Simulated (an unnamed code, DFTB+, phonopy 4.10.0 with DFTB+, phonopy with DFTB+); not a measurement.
# CdS (Fm-3m): a ladder of cost for phonons, part 3 of 4

Wanted: phonons of CdS (Fm-3m) from tight binding beside DFT.

unnamed code; DFT LDA, scalar-relativistic, plane waves, PAW (first level; the others are named where they enter).

So far, highest frequency (cm⁻¹): step 8 (force constants by phonopy, DFTB+ GFN1-xTB) 271.

**10. Relaxing the cell, DFTB+ GFN1-xTB**

Level of this step: GFN1-xTB tight binding, periodic (DFTB+).

A level has its own equilibrium cell, which is sought here; levels that aren't relaxed below take the first one's cell. 

relax.py

```python
import os
import numpy as np
from ase.io import read, write
from ase.units import Rydberg
from ase.calculators.dftb import Dftb
from ase.constraints import FixSymmetry
from ase.optimize import BFGS
from ase.filters import FrechetCellFilter

def calculator(label):
    return Dftb(label=label, directory=label, kpts={'size': (12, 12, 12), 'gamma': True}, Hamiltonian_='xTB', Hamiltonian_Method='GFN1-xTB', Hamiltonian_SCCTolerance=1e-8, Hamiltonian_MaxSCCIterations=200, Hamiltonian_Filling='Fermi { Temperature [K] = 1160 }', Hamiltonian_Mixer='Broyden { MixingParameter = 0.1 }')

atoms = read('POSCAR')
atoms.set_constraint(FixSymmetry(atoms))
atoms.calc = calculator('relax')
opt = BFGS(FrechetCellFilter(atoms), trajectory='relax.traj')
if not opt.run(fmax=0.002, steps=60):
    raise RuntimeError('relaxation not converged')
print('cell', atoms.cell.cellpar().round(4), 'volume per atom', round(atoms.get_volume() / len(atoms), 4))
atoms.set_constraint()
if not os.environ.get('OMPI_COMM_WORLD_RANK', '0').strip('0'):
    write('POSCAR_relaxed', atoms, format='vasp', direct=True, parallel=False)
```

POSCAR

```
Cd S 
 1.0000000000000000
    -2.6697420224999999    0.0000000000000000    2.6697420224999999
     0.0000000000000000    2.6697420224999999    2.6697420224999999
    -2.6697420224999999    2.6697420224999999    0.0000000000000000
 Cd  S  
   1   1
Direct
 -0.0000000000000000  0.0000000000000000 -0.0000000000000000
  0.5000000000000000  0.5000000000000000  0.5000000000000000
```

On the command line:

```
$ OMP_NUM_THREADS=2 python relax.py
```

Output:

```text
[clock times left out]
Step          Energy          fmax
BFGS:    0     -125.719038        0.529310
BFGS:    1     -125.729798        0.430382
BFGS:    2     -125.751093        0.023295
BFGS:    3     -125.751096        0.001120
cell [ 3.8564  3.8564  3.8564 60.     60.     60.    ] volume per atom 20.2764
```

Relaxation path:

```tsv
step	energy less that of the first step (eV)	volume (Å³)
1	0.0000	38.06
2	-0.0108	38.49
3	-0.0321	40.44
4	-0.0321	40.55
```

```tsv
conventional cell, symmetrised	before	after	change
a (Å)	5.339	5.454	+2.1 %
b (Å)	5.339	5.454	+2.1 %
c (Å)	5.339	5.454	+2.1 %
volume (Å³/atom)	19.03	20.28	+6.6 %
```

Final coordinates:

```xyz
2
Lattice="-2.7269 0.0000 2.7269 0.0000 2.7269 2.7269 -2.7269 2.7269 0.0000" Properties=species:S:1:pos:R:3 pbc="T T T"
Cd    0.0000    0.0000    0.0000
S    -2.7269    2.7269    2.7269
```

Worked out from the results:

- volume per atom: 20.28 Å³

Its volume is 6.6 % above that of the first level.

**11. Forces on displaced supercells, DFTB+ GFN1-xTB (own cell)**

forces.py

```python
import os
import numpy as np
from ase.io import read, write
from ase.units import Rydberg
from ase.calculators.dftb import Dftb
from glob import glob

def calculator(label):
    return Dftb(label=label, directory=label, kpts={'size': (4, 4, 4), 'gamma': True}, Hamiltonian_='xTB', Hamiltonian_Method='GFN1-xTB', Hamiltonian_SCCTolerance=1e-8, Hamiltonian_MaxSCCIterations=200, Hamiltonian_Filling='Fermi { Temperature [K] = 1160 }', Hamiltonian_Mixer='Broyden { MixingParameter = 0.1 }')

forces = []
for name in sorted(glob('POSCAR-*')):
    atoms = read(name, format='vasp')
    atoms.calc = calculator(name.replace('POSCAR', 'disp'))
    forces.append(atoms.get_forces())
    print(name, 'energy', round(atoms.get_potential_energy(), 6), 'eV  largest force', round(float(abs(forces[-1]).max()), 5), 'eV/A', flush=True)
np.save('forces.npy', np.array(forces))
```

POSCAR

```
Cd S 
 1.0000000000000000
    -2.7268633999999996    0.0000000000000000    2.7268633999999978
     0.0000000000000000    2.7268633999999992    2.7268634000000000
    -2.7268633999999996    2.7268633999999969    0.0000000000000000
 Cd  S  
   1   1
Direct
 -0.0000000000000000  0.0000000000000000  0.0000000000000000
  0.5000000000000001  0.5000000000000000  0.4999999999999999
```

displace.py

```python
import phonopy
from phonopy.interface.calculator import read_crystal_structure, write_supercells_with_displacements
cell, info = read_crystal_structure('POSCAR', interface_mode='vasp')
ph = phonopy.Phonopy(cell, supercell_matrix=[3, 3, 3], primitive_matrix='P')
ph.generate_displacements(distance=0.01)
write_supercells_with_displacements('vasp', ph.supercell, ph.supercells_with_displacements)
ph.save('phonopy_disp.yaml')
print(len(ph.supercells_with_displacements), 'displaced supercells of', len(ph.supercell), 'atoms')
```

On the command line:

```
$ python displace.py
$ OMP_NUM_THREADS=2 python forces.py
```

Output:

```text
POSCAR-001 energy -3395.279465 eV  largest force 0.01702 eV/A
POSCAR-002 energy -3395.279445 eV  largest force 0.02008 eV/A
```

The largest force components lie between 0.017 and 0.020 eV/Å.

**12. From forces to phonons, DFTB+ GFN1-xTB (own cell)**

phonons.py

```python
import numpy as np
import phonopy

ph = phonopy.load('phonopy_disp.yaml', produce_fc=False, is_nac=False)
f = np.load('forces.npy')
ph.forces = f - f.mean(axis=1, keepdims=True)
ph.produce_force_constants()
ph.symmetrize_force_constants()
ph.run_mesh([3, 3, 3], is_gamma_center=True)
m = ph.get_mesh_dict()
for q, w, x in zip(m['qpoints'], m['weights'], m['frequencies']):
    print('q', np.round(q, 4), 'weight', w, 'THz', np.round(x, 3))
ph.run_mesh([15, 15, 15], is_gamma_center=True)
ph.run_thermal_properties(temperatures=[100, 300], cutoff_frequency=0.05)
for t, F, S, C in zip(*ph.thermal_properties.thermal_properties):
    print(f'T {t:.0f} K  F {F:.3f} kJ/mol  S {S:.3f} J/K/mol  Cv {C:.3f} J/K/mol')
```

On the command line:

```
$ python phonons.py
```

Output:

```text
<dir> DeprecationWarning: get_mesh_dict() is deprecated. Use the mesh property to access the Mesh result object; its qpoints, weights, frequencies, eigenvectors, and group_velocities attributes replace the dict keys.
  m = ph.get_mesh_dict()
q [0. 0. 0.] weight 1 THz [-0.     0.     0.     2.595  2.595  2.595]
q [0.3333 0.     0.    ] weight 8 THz [1.757 1.757 2.054 2.054 3.02  6.901]
q [0.3333 0.3333 0.    ] weight 6 THz [1.389 1.389 2.651 4.16  4.16  6.426]
q [-0.3333  0.3333  0.    ] weight 12 THz [1.941 2.015 2.812 2.963 5.313 6.002]
T 100 K  F 2.167 kJ/mol  S 39.937 J/K/mol  Cv 40.069 J/K/mol
T 300 K  F -11.565 kJ/mol  S 89.843 J/K/mol  Cv 48.498 J/K/mol
```

Worked out from the results:

```yaml
mean_frequency: 108.3 cm⁻¹
debye_temperature_second_moment: 227 K
logarithmic_mean_frequency: 94.9 cm⁻¹
highest_optical_zone_centre_mode_no_lo_to_term: 86.57 cm⁻¹
lowest_optical_zone_centre_mode: 86.57 cm⁻¹
lowest_mode_on_the_q_mesh_acoustic_ones_at_the_zone_centre_apart: 46.34 cm⁻¹
zero_point_energy_per_atom: 20.15 meV
heat_capacity_at_300_k: 24.25 J/(mol atoms K)
vibrational_entropy_at_300_k: 44.94 J/(mol atoms K)
```

No LO-TO term; unit eigenvectors of the mass-weighted matrix. Modes at Γ, with each element's share of the kinetic energy:

```tsv
mode	frequency (cm⁻¹)	symmetry	Cd %	S %
1	0.0	T1u	78	22
2	0.0	T1u	78	22
3	0.0	T1u	78	22
4	86.6	T1u	22	78
5	86.6	T1u	22	78
6	86.6	T1u	22	78
```

Frequencies (cm⁻¹) at each irreducible wavevector; negative means imaginary. Frequencies by wavevector:

```tsv
q (fractions)	star	mode 1	mode 2	mode 3	mode 4	mode 5	mode 6
0 0 0	1	0	0	0	86.57	86.57	86.57
0.3333 0 0	8	58.62	58.62	68.52	68.52	100.7	230.2
0.3333 0.3333 0	6	46.34	46.34	88.42	138.8	138.8	214.3
-0.3333 0.3333 0	12	64.76	67.21	93.8	98.83	177.2	200.2
```

Phonopy, no LO-TO term. Phonon branches along the path, in cm⁻¹:

```tsv
point	branch 1	branch 2	branch 3	branch 4	branch 5	branch 6
Γ	0	0	0	87	87	87
halfway	38	38	88	124	124	190
X	48	48	72	154	154	231
halfway	53	58	72	144	164	221
U	63	68	80	119	186	197
jump to K	63	68	80	119	186	197
halfway	35	62	73	91	124	205
Γ	0	0	0	87	87	87
halfway	52	52	75	80	80	201
L	37	37	68	68	129	250
halfway	65	68	91	105	130	226
W	62	62	84	152	178	178
halfway	52	68	70	153	157	213
X	48	48	72	154	154	231
```

The phonon branches as a text plot (rows in cm⁻¹):

```
    244 |                                      ******
    234 |           **                        *      *          *
    224 |         **  **                              *        *
    213 |        *      *    ***             *         *      *
    203 |       *        *  *   *           *           *    *
    192 |      *          **     *                       *  *
    182 |                ***               *              **
    172 |     *         *   *     *                      * *
    161 |             **                  *             *   **
    151 |    *     *****     *                         *  *******
    140 |        **     *     *    *                     *
    130 |   *   *              *         *       ***  * *
    120 |     **         *      **  *           *   ** *
    109 |  * *               **   *     *      *     **
     99 |   *             ***  *   * **       *        *
     88 |***   ****       ***   *   ******** *        * ****
     78 |     *    **    *   **  ***        **      **      *
     68 |    *       ************ *           ************ ******
     57 |   *          ***  **  ***        * ***   **     **** *
     47 |       *******       **   *      ***   * **          ***
     36 |  *  **                *   *    **      **
     26 | *  *                   ** *   **
     16 |  **                      ****
      5 |**                          ***
         Γ           X  U|K            Γ         L        W     X
```

The phonon density of states has structure finer than the step of the table below, so its rows give means over 10 cm⁻¹, whole bins alone (the curve runs from -10 to 267 cm⁻¹). Peaks (cm⁻¹: height): Cd 66.6: 0.126, 89.2: 0.0343; S 85.7: 0.0238, 99.6: 0.0221, 113.5: 0.0223, 127.5: 0.0253, 144.9: 0.0227, 167.5: 0.0141, 216.2: 0.0393.

Phonopy on the run's constants, 17x17x17 mesh, Gaussian sigma 2.0 cm-1. Table of phonon density of states by wavenumber; means over each step; values in 1/cm⁻¹/cell:

```tsv
wavenumber (cm⁻¹)	Cd	S
0	7.9e-5	2.3e-5
10	6.8e-4	1.8e-4
20	0.00280	6.7e-4
30	0.00650	0.00131
40	0.0132	0.00280
50	0.0386	0.00618
60	0.0733	0.00856
70	0.0661	0.0128
80	0.0183	0.0176
90	0.0294	0.0178
100	0.0232	0.0194
110	0.0121	0.0183
120	0.00887	0.0177
130	0.00256	0.0207
140	8.5e-4	0.0189
150	6.0e-4	0.0182
160	3.4e-4	0.0130
170	3.3e-4	0.0102
180	1.9e-4	0.00485
190	2.9e-4	0.00585
200	3.0e-4	0.0112
210	4.3e-4	0.0230
220	4.6e-4	0.0289
230	2.4e-4	0.0131
240	1.0e-4	0.00708
250	1.1e-5	0.00167
260	0	6.0e-7
```

Harmonic thermodynamic functions per atom, summed by phonopy over a mesh off the zone centre; melting is ignored. Thermodynamic functions:

```tsv
T (K)	F_vib (meV/atom)	S (J/mol-atom/K)	C_V (J/mol-atom/K)
0	20.15	0	0
50	18.69	8.319	13.11
100	11.22	19.98	20.04
200	-18.11	35.25	23.45
300	-59.97	44.94	24.25
400	-110.3	51.96	24.55
500	-167.2	57.46	24.69
600	-229.1	61.96	24.77
700	-295.4	65.79	24.81
800	-365.3	69.1	24.84
900	-438.5	72.03	24.86
1000	-514.5	74.65	24.88
```

The highest mode goes from 299 cm⁻¹ in the first level to 250 cm⁻¹, in a cell 6.6 % larger, which alone would push it that way.

**13. The two compared: unnamed-code LDA and DFTB+ GFN1-xTB (own cell)**

Modes are paired by rank here, not by symmetry.

Numbers from this step:

* root-mean-square difference: 42.86 cm⁻¹
* largest difference: 66.06 cm⁻¹
* root-mean-square difference on the path: 40 cm⁻¹
* largest difference on the path: 67.4 cm⁻¹

The 12 of 21 modes that differ most. Frequencies side by side:

```tsv
q (reciprocal lattice)	mode	unnamed-code LDA (cm⁻¹)	DFTB+ GFN1-xTB (own cell) (cm⁻¹)
0 0 0	4	152	86.57
0 0 0	5	152	86.57
0 0 0	6	152	86.57
0 0 0.3333	3	108.2	68.52
0 0 0.3333	4	108.2	68.52
0 0 0.3333	5	137.6	100.7
0 0 0.3333	6	275.4	230.2
0 0.3333 0.3333	4	198.6	138.8
0 0.3333 0.3333	5	198.6	138.8
0 0.3333 -0.3333	4	138.9	98.83
0 0.3333 -0.3333	5	243.3	177.2
0 0.3333 -0.3333	6	251.9	200.2
```

Lines: unnamed-code LDA. The phonon branches at the labelled points (cm⁻¹):

```tsv
point	branch 1	branch 2	branch 3	branch 4	branch 5	branch 6
Γ	0	0	0	152	152	152
halfway	46	46	116	183	183	214
X	56	56	88	215	215	288
halfway	63	70	87	202	223	281
U	76	83	100	167	241	260
K	76	83	100	167	241	260
halfway	50	81	93	124	187	243
Γ	0	0	0	152	152	152
halfway	62	62	108	126	126	245
L	67	67	93	93	166	299
halfway	77	87	129	130	186	281
W	76	76	108	188	244	244
halfway	63	84	86	202	221	274
X	56	56	88	215	215	288
```

The same for DFTB+ GFN1-xTB (own cell):

```tsv
point	branch 1	branch 2	branch 3	branch 4	branch 5	branch 6
Γ	0	0	0	87	87	87
X	48	48	72	154	154	231
U	63	68	80	119	186	197
K	63	68	80	119	186	197
Γ	0	0	0	87	87	87
L	37	37	68	68	129	250
W	62	62	84	152	178	178
X	48	48	72	154	154	231
```

The first set of phonon branches as a text plot (rows in cm⁻¹):

```
    293 |            *                          ******          *
    280 |          ** ***                     **      *       **
    268 |         *      *                             *     *
    255 |        *        ******             *          **  *
    243 |                ***    *           *             **
    231 |       *       *   *    *         *            **  *
    218 |      *    ****     *                         *     ****
    206 |         **  **      *   *       *                   **
    193 |     * **      *      **  *                      ****
    181 |    ***                 *       *            *  *
    168 |   **           *        ***   *        *** *  *
    156 |****                       ****        *   *  *
    143 |                 **        *   ***   **
    131 |                   ****   *       **        **
    118 |      ***        **    * *          *       * **
    106 |     *   *          *   *          * **    *    ****
     93 |    *     ****  *    *** *        *    ****         * **
     81 |   *          **********                  ************
     69 |              ***   **  * *      *  ********      *** *
     56 |  *    *******        *  *      * **                 ***
     44 |     **                ** **     *
     31 | *  *                    ***   **
     19 |  **                       *** *
      6 |**                          ***
         Γ           X   K             Γ         L        W     X
```

Differences on the mesh leave out the acoustic modes at Γ and count each listed wavevector once.

The largest difference on the solved modes is 66.1 cm⁻¹, 22 % of the first level's highest frequency, between 243 and 177 cm⁻¹ as paired by rank.

**14. Forces on displaced supercells, DFTB+ GFN2-xTB**

Extended tight binding keeps a minimal basis and fitted matrix elements, to save cost against DFT; its parameters were fitted to molecules.

This step: GFN2-xTB tight binding, periodic (DFTB+ 25.1).

Edit forces.py of step 11 so:

```diff
@@ -8,3 +8,3 @@
 def calculator(label):
-    return Dftb(label=label, directory=label, kpts={'size': (4, 4, 4), 'gamma': True}, Hamiltonian_='xTB', Hamiltonian_Method='GFN1-xTB', Hamiltonian_SCCTolerance=1e-8, Hamiltonian_MaxSCCIterations=200, Hamiltonian_Filling='Fermi { Temperature [K] = 1160 }', Hamiltonian_Mixer='Broyden { MixingParameter = 0.1 }')
+    return Dftb(label=label, directory=label, kpts={'size': (4, 4, 4), 'gamma': True}, Hamiltonian_='xTB', Hamiltonian_Method='GFN2-xTB', Hamiltonian_SCCTolerance=1e-8, Hamiltonian_MaxSCCIterations=200, Hamiltonian_Filling='Fermi { Temperature [K] = 1160 }', Hamiltonian_Mixer='Broyden { MixingParameter = 0.1 }')
```

POSCAR

```
Cd S 
 1.0000000000000000
    -2.6697420224999999    0.0000000000000000    2.6697420224999999
     0.0000000000000000    2.6697420224999999    2.6697420224999999
    -2.6697420224999999    2.6697420224999999    0.0000000000000000
 Cd  S  
   1   1
Direct
 -0.0000000000000000  0.0000000000000000 -0.0000000000000000
  0.5000000000000000  0.5000000000000000  0.5000000000000000
```

displace.py is that of step 11.

On the command line:

```
$ python displace.py
$ OMP_NUM_THREADS=2 python forces.py
```

Output:

```text
POSCAR-001 energy -2895.854627 eV  largest force 0.02971 eV/A
POSCAR-002 energy -2895.854612 eV  largest force 0.03421 eV/A
```

The largest force components lie between 0.030 and 0.034 eV/Å.

[end of part 3 of 4]

[Host names and launcher messages were left out of these logs when they were recorded.]

[Logs are printed without paths, hosts, clocks, repeated set-up lines and the standing remarks that a program may print on its own settings, such as how far it seeks lower states.]

[Hosts, paths, dates, database ids (printed as entryN), source tags and the programs' standing remarks are cut or masked in the printed files.]
